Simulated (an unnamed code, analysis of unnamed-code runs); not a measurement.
# O_C (0) in a 54-atom cell of SiC (F-43m), part 2 of 2

How does the lattice of SiC (F-43m) respond to O_C at charge 0, and which states lie at the filling edge? The model is a cell of 54 host atoms with 1 C taken out and 1 O put in.

unnamed code; plane-wave PAW DFT, PBE; relaxation and single points of a defect supercell.

So far: The starting structure; Geometry, PBE.

**3. Levels and charges at this geometry**

Level of this step: plane-wave PAW DFT, PBE; single point of a neutral defect supercell on the structure relaxed with PBE; PAW set soft_1 (unnamed code).

The relaxed structure is kept and the sampling changed to a 2×2×2 shifted mesh. This run also reports how far each state near the gap is spread.

The sampling is now a 2×2×2 shifted mesh.

Contents of q0.point/input.yaml:

```yaml
crystal:
  checkpoint: "../q0.relax_smeared.run"
  host: checkpoint
basis:
  ecutwfc: 420
  xc_grid: 2
hamiltonian:
  xc: pbe
  pseudopotentials: { kind: paw, paw: { folder: soft_1 } }
kpoints:
  mp_grid: { grid: [2, 2, 2], shift: [0.5, 0.5, 0.5] }
scf:
  occupations: { method: fermi_dirac, width: 0.01 }
  max_iter: 60
output:
  forces: true
  eigenvalues: true
  charged_corrections:
    epsilon: 7.06
    static_epsilon: 10.43
    defect_position: [0.416667, 0.416667, 0.416667]
  eigenstates: { localisation: true }
  populations: true
  band_densities: [{ bands: [v1, v1] }, { bands: [c1, c1] }]
  write_density: true
  write_potential: true
  volumetric_format: npy
checkpoint:
  read: "../q0.relax_smeared.run"
  write: "../q0.point.run"
  compress: false
  write_wavefunctions: false
  write_every: 100000
```

Launch:

```
> dft run input.yaml --threads 4 --pin off --max-ram 7536MiB --backend cpu --events-out ev --progress --plain --runs-dir out
```

Numbers of over 12 decimals in the logs are rounded to 6 here.

Log:

```text
[...]
Warning: the structure is left as typed, atoms and lattice, because the structure lies near a more symmetric one, of 6 operations (crystal.symmetry.tolerance = 1.0e-5, fractional), and moving it onto that would take the farthest atom 1.06 tolerances from [...]
crystal.checkpoint: the structure is that of <dir>, a `relax` run, at its step 10: its result, under pbe at a charge of 0 e; 54 atoms read, 0 with a starting moment; crystal.structure_sha256 for this input is
[...]
Crystal: 54 atoms, lattice volume = 566.950 Å³
Basis set: ecut = 420 eV, 11017 PW (Γ), exchange–correlation on 128×128×128 points (8 copies of the dense FFT grid, shifted against one another)
Bands: 163, of which v1, the nominal top of the filled ones, is band 109 counted from 1 (108 counted from 0)
Symmetry: 1 space group operations
[...]
k-points: 4 of 8 (time reversal used)
[...]
Stability of the state it starts from, as read at its close in the unpolarized treatment: not read negative (Ritz values of 1 − χ₀K, real part plus size of imaginary part, from 1.2 to 2.0, by its mixing steps under no symmetry)
[...]
iter 1 solved again at ethr=6.03e-4 eV; its pass at ethr=3.10e-3 eV (dr2=1.31e0 eV) is discarded
[...]
SCF iter   7: F=-24268.005793 eV  HF=-24268.005793 eV  |F-HF|=1.41e-9  |Δ(HF+E_count)|=   8.49e-8  Δρ=1.98e-6  dr2=1.60e-8  ethr=4.59e-11  ⟨swp⟩=15.0  Hψ=5130  notcnv=0
SCF 1 converged in 7 iterations: F = -24268.005793 eV  dr2 = 1.60e-8
[...]
SCF converged after 7 iterations
Free energy (F): -24268.005793 eV
[...]
Internal energy: -24268.005793 eV  (E = F + TS)
E sigma→0 (E₀):  -24268.005793 eV
Fermi energy:    11.262356 eV
[...]
--- Forces (eV/Å), atoms counted from 1 ---
  atom   1  Si     0.02611597     0.01709479     0.02613768
  atom   2  C     -0.00288325     0.05833677    -0.00279860
  [... 7 atoms left out ...]
  atom  10  C      0.13306279     0.16245096     0.11553831
  [... 15 atoms left out ...]
  atom  26  C      0.11550171     0.16240254     0.13307257
  atom  27  Si    -0.19231983    -0.23267430    -0.19211566
  atom  28  O      0.59699843    -0.54868471     0.59778774
  atom  29  Si     0.22429668     0.17178579    -0.26575396
  atom  30  C     -0.12498997    -0.08225443     0.19215330
  [... 2 atoms left out ...]
  atom  33  Si     0.19465320    -0.30999793     0.19494236
  [... 10 atoms left out ...]
  atom  44  C      0.11436276    -0.13810354    -0.13920515
  atom  45  Si    -0.26574100     0.17157740     0.22371079
  atom  46  C      0.19223930    -0.08222339    -0.12509278
  [... 8 atoms left out ...]
  max |Σ_I F_I| component: 3.03e-5 eV/Å
--- Band table (eV) ---
[...]
[... further k-points left out ...]
--- Löwdin populations: 54 sites ---
  site symbol       q [e]
     0     Si      3.0111
     1      C      4.9243
  [... 7 atoms left out ...]
     9      C      4.9149
  [... 15 atoms left out ...]
    25      C      4.9149
    26     Si      2.9362
    27      O      6.6761
    28     Si      2.9409
    29      C      4.9159
  [... 2 atoms left out ...]
    32     Si      3.1757
  [... 10 atoms left out ...]
    43      C      4.9139
    44     Si      2.9410
    45      C      4.9159
  [... 8 atoms left out ...]
  spilling = 0.010198 (of n_electrons = 218.000000)
--- Band densities, each state counted as filled ---
  window                                       electrons  max residual (eV)  cut levels
  bands: [v1, v1]                               2.000000             1.6e-9           0
  bands: [c1, c1]                               2.000000             4.9e-4           0
```

Elapsed: 30 s, on 4 threads of Arm Neoverse V1, shared host; peak memory 1.9 GiB; 1.9 min of CPU time.

Under PBE at a 2×2×2 shifted mesh the largest force component on this structure is 0.60 eV/Å, so it isn't at rest in these settings.

States next to the filling edge at the first k-point, on the run's own zero (eigenstates.tsv). The participation number counts the atoms that a state is spread over, of 54; bands count from 0.

```
spin  band  energy (eV)  occupation  participation  largest share on  share
both   103        8.526        2.00           32.7               C54   0.06
both   104        8.611        2.00           39.7               C42   0.05
both   105        8.613        2.00           38.9                C6   0.04
both   106        9.119        2.00           33.9                C6   0.05
both   107        9.120        2.00           34.0               C48   0.05
both   108       10.753        2.00           14.7              Si33   0.20
both   109       11.673        0.00           46.4              Si33   0.05
both   110       11.789        0.00           49.6               Si7   0.03
both   111       11.995        0.00           43.7              Si33   0.07
both   112       12.366        0.00           46.6              Si33   0.05
both   113       12.491        0.00           37.0              Si27   0.07
```

Under PBE at the first k-point of a 2×2×2 shifted mesh, the highest filled state is spread over 15 of 54 atoms, and the lowest empty one, 0.92 eV above it, is spread over 46 of 54 atoms.

Löwdin populations of the atoms near the centre, and their excess over far atoms of the same element, which can also hold differences between inequivalent host sites (the log counts sites from 0):

```
atom  distance from the centre (Å)  electrons  excess
 O28                          0.38      6.676       -
Si45                          1.97      2.941  -0.067
Si27                          1.98      2.936  -0.071
Si29                          1.98      2.941  -0.067
Si33                          2.14      3.176   0.168
 C44                          3.07      4.914  -0.007
 C46                          3.07      4.916  -0.005
 C26                          3.07      4.915  -0.006
```

Smooth density of the highest filled band in the ac plane at fractional y = 0.417, through the centre, with atoms of C and O within 0.45 Å of it.

Ten steps, logarithmic in the rise over the least value, from '_' (0.00 Å⁻³) to '@' (0.16 Å⁻³), each cell a mean:
```
::__________..::------::::..__::--::..__..::--------
::____________..::--::::..____..::::..____..::------
--..____......__..::--::....______..________..::----
----......::......--==--::..__________..______..::--
--==--::::::::....::====--..________..::..________::
::----::::........::--==--..________..::::..________
..........____..__..::::::..________........________
....______..::--::............::::..____..____..::::
::..______::========::..____..::--::..________..::--
::..____..::==++++====::..__..::::::..__________..::
....____..::----==----::::..__........____________..
....____..::::::..----........____..................
--::......::::....**%%##--..::..____..----::::....::
====--::..::----..**@@@@##::::--::..::--====--::::--
--==--::....--==----##@@##----==--....::--==--------
::::::::....::====--::++==::--++==--....::::::::----
::............--====--..__..--++++--............::::
..______..::::::----==--::::--====--....::....__....
..______..::::::....::::::::::----::__..::::....__..
......____....::..................____..::::....____
..::::..______....::::::..__________..::::....______
..::::::..______..----::..__________..::--::..______
..::::::..______..--====::............--====::..____
..............::::----==--....::::::....--------::::
```
Columns run along a (9.3 Å), rows up along c (9.3 Å). Atoms in or near the plane, at fractional coordinates: C at (0.08, 0.08), C at (0.08, 0.42), C at (0.08, 0.75), C at (0.42, 0.09), O at (0.43, 0.43), C at (0.42, 0.75), C at (0.75, 0.09), C at (0.75, 0.42), C at (0.75, 0.75).

Smooth density of the lowest empty band in the ac plane at fractional y = 0.417, through the centre, with atoms of C and O within 0.45 Å of it.

Values in Å⁻³, 13 rows by 16 columns, each cell a mean:
```
0.00 0.00 0.00 0.00 0.00 0.00 0.01 0.00 0.00 0.00 0.00 0.00 0.00 0.00 0.00 0.00
0.00 0.00 0.00 0.00 0.00 0.00 0.00 0.00 0.00 0.00 0.00 0.00 0.00 0.00 0.00 0.00
0.00 0.00 0.00 0.00 0.00 0.01 0.01 0.00 0.00 0.00 0.00 0.00 0.00 0.00 0.00 0.00
0.00 0.01 0.01 0.00 0.00 0.00 0.01 0.00 0.00 0.00 0.00 0.00 0.00 0.00 0.00 0.00
0.00 0.00 0.00 0.00 0.01 0.01 0.00 0.00 0.00 0.00 0.00 0.00 0.00 0.00 0.00 0.00
0.00 0.00 0.00 0.00 0.00 0.01 0.01 0.00 0.00 0.00 0.00 0.00 0.00 0.00 0.00 0.00
0.00 0.00 0.00 0.00 0.00 0.01 0.03 0.01 0.00 0.00 0.00 0.00 0.00 0.00 0.00 0.00
0.01 0.01 0.00 0.00 0.01 0.01 0.12 0.07 0.00 0.01 0.00 0.00 0.01 0.00 0.00 0.01
0.00 0.00 0.00 0.00 0.01 0.01 0.01 0.01 0.00 0.01 0.01 0.00 0.01 0.00 0.00 0.01
0.00 0.00 0.00 0.00 0.00 0.01 0.01 0.00 0.00 0.01 0.01 0.00 0.00 0.00 0.00 0.00
0.00 0.00 0.00 0.00 0.00 0.00 0.00 0.00 0.00 0.00 0.00 0.00 0.00 0.00 0.00 0.00
0.00 0.01 0.00 0.00 0.00 0.00 0.01 0.01 0.00 0.00 0.00 0.01 0.00 0.00 0.00 0.00
0.00 0.00 0.00 0.00 0.00 0.00 0.00 0.01 0.00 0.00 0.00 0.00 0.00 0.00 0.00 0.00
```
Columns run along a (9.3 Å), rows up along c (9.3 Å). Atoms in or near the plane, at fractional coordinates: C at (0.08, 0.08), C at (0.08, 0.42), C at (0.08, 0.75), C at (0.42, 0.09), O at (0.43, 0.43), C at (0.42, 0.75), C at (0.75, 0.09), C at (0.75, 0.42), C at (0.75, 0.75).

Electrostatic potential energy in the ac plane at fractional y = 0.417, through the centre, with atoms of C and O within 0.45 Å of it. With pseudopotentials it is smooth inside the atoms' cores, unlike the true potential.

Ten even steps from '_' (-44 eV) to '@' (12 eV), each cell a mean:
```
==##@@@@@@@@##==--++%%@@@@@@%%**--==**%%@@@@@@%%++--
++##%%@@@@@@%%**++++##@@@@@@@@%%**++**%%@@@@@@@@##++
##%%@@@@@@@@@@@@%%##%%@@@@@@@@@@%%%%%%%%@@@@@@@@@@%%
%%##%%@@@@@@@@@@%%####@@@@@@@@@@@@%%##%%@@@@@@@@@@@@
**::--##@@@@@@@@%%==::++%%@@@@@@@@##--::**@@@@@@@@@@
**..__::##@@@@@@%%==____==%%@@@@@@##::__..**@@@@@@@@
%%==__..**%%########::__::##%%####%%++..__==%%%%####
**##**++##%%**++++####++++%%%%++==**####++**%%##++==
==##%%@@@@@@##++==**%%@@@@@@%%**--==**%%@@@@@@%%++--
++##%%@@@@@@%%##****%%@@@@@@@@%%**++**%%@@@@@@@@##++
##%%@@@@@@@@@@@@%%%%%%@@@@@@@@@@%%##%%%%@@@@@@@@@@%%
%%##%%@@@@@@@@@@@@%%%%@@@@@@@@@@@@%%##%%@@@@@@@@@@@@
**::--##@@@@@@@@@@**++**@@@@@@@@@@##--::**@@@@@@@@@@
**..__::##@@@@@@@@**----**@@@@@@@@##::__..##@@@@@@@@
%%==....**%%%%##%%%%++--++%%%%####%%++..__++%%%%####
**##**++##%%**++**##%%####%%%%**++**##**++**%%##====
==##@@@@@@@@##====**%%@@@@@@%%##====**%%@@@@@@%%++--
++##%%@@@@@@%%**++**%%@@@@@@@@%%**++**%%@@@@@@@@##++
##%%@@@@@@@@@@@@%%%%%%@@@@@@@@@@%%%%%%%%@@@@@@@@@@%%
%%##%%@@@@@@@@@@%%####%%@@@@@@@@@@%%##%%@@@@@@@@@@@@
++::--##@@@@@@@@%%==..==%%@@@@@@@@##::::**@@@@@@@@@@
**____::%%@@@@@@%%==____==%%@@@@@@##::__..**@@@@@@@@
%%==__..**%%####%%##::__::##%%####%%++..__==%%%%####
**%%**++##%%**==++##%%****%%%%++==**####++##%%##====
```
Columns run along a (9.3 Å; values clipped at the 3rd and 97th percentile), rows up along c (9.3 Å). Atoms in or near the plane, at fractional coordinates: C at (0.08, 0.08), C at (0.08, 0.42), C at (0.08, 0.75), C at (0.42, 0.09), O at (0.43, 0.43), C at (0.42, 0.75), C at (0.75, 0.09), C at (0.75, 0.42), C at (0.75, 0.75).

From the caveats of place-levels on the PBE run of this state at a 2×2×2 shifted mesh, each cut to its opening words:

- charge 0: its alignment with the host at atomic sites is doubtful: the mean over the far sites moves by -0.1607 eV from their farther parts to their nearer, more than [...]

**4. Outcome**

```json
{
  "charge": "0",
  "total moment": "none, the run has no spin polarisation",
  "energy gained in the first finished relaxation of this state as set up": "1.95 eV, from the randomly displaced start",
  "largest displacement from the ideal sites": "0.38 Å",
  "neighbours of O28": "Si 1.88, Si 1.88, Si 1.88, Si 2.52, C 2.81, C 2.81, C 2.81 Å",
  "move of O28 off its site": "0.38 Å",
  "highest filled state at the first k-point": "spread over 15 of 54 atoms",
  "lowest empty state at the first k-point": "0.92 eV above it, spread over 46 of 54 atoms"
}
```

At charge 0 the cell relaxes by 1.95 eV from its start (a figure that depends in part on that start) in its first finished relaxation; after the last one (PBE) atoms stand up to 0.38 Å from the ideal sites; at the first k-point the highest filled state is spread over 15 of 54 atoms and the lowest empty one lies 0.92 eV above it. place-levels (PBE) holds charge 0 at 0 μB, and puts (+1/0) at 1.63 eV above the valence top, with a gap of 1.37 eV. The energy fell by 1.950 eV from the randomly displaced start; against the sites as typed, O28 ends farthest off, by 0.38 Å, once the mean shift is taken out. Filled and empty levels lie under 1 eV apart, and no spin-polarised run was made, so a triplet could lie lower. What this leaves open: PBE makes the gap too small and tends to spread out bound carriers; force components of up to 0.60 eV/Å remain in a run at the final settings.

[Logs are printed without paths, hosts, clocks, repeated set-up lines and the standing remarks that a program may print on its own settings, such as how far it seeks lower states.]

[Hosts, paths, dates, database ids (printed as entryN), source tags and the programs' standing remarks are cut or masked in the printed files.]

[A defect's name tells the site on which it was built; relaxed atoms can leave that site.]

[For some hosts the program warned that the k-mesh of the response run may be too coarse for force constants and the static dielectric constant; such warnings are not shown here.]
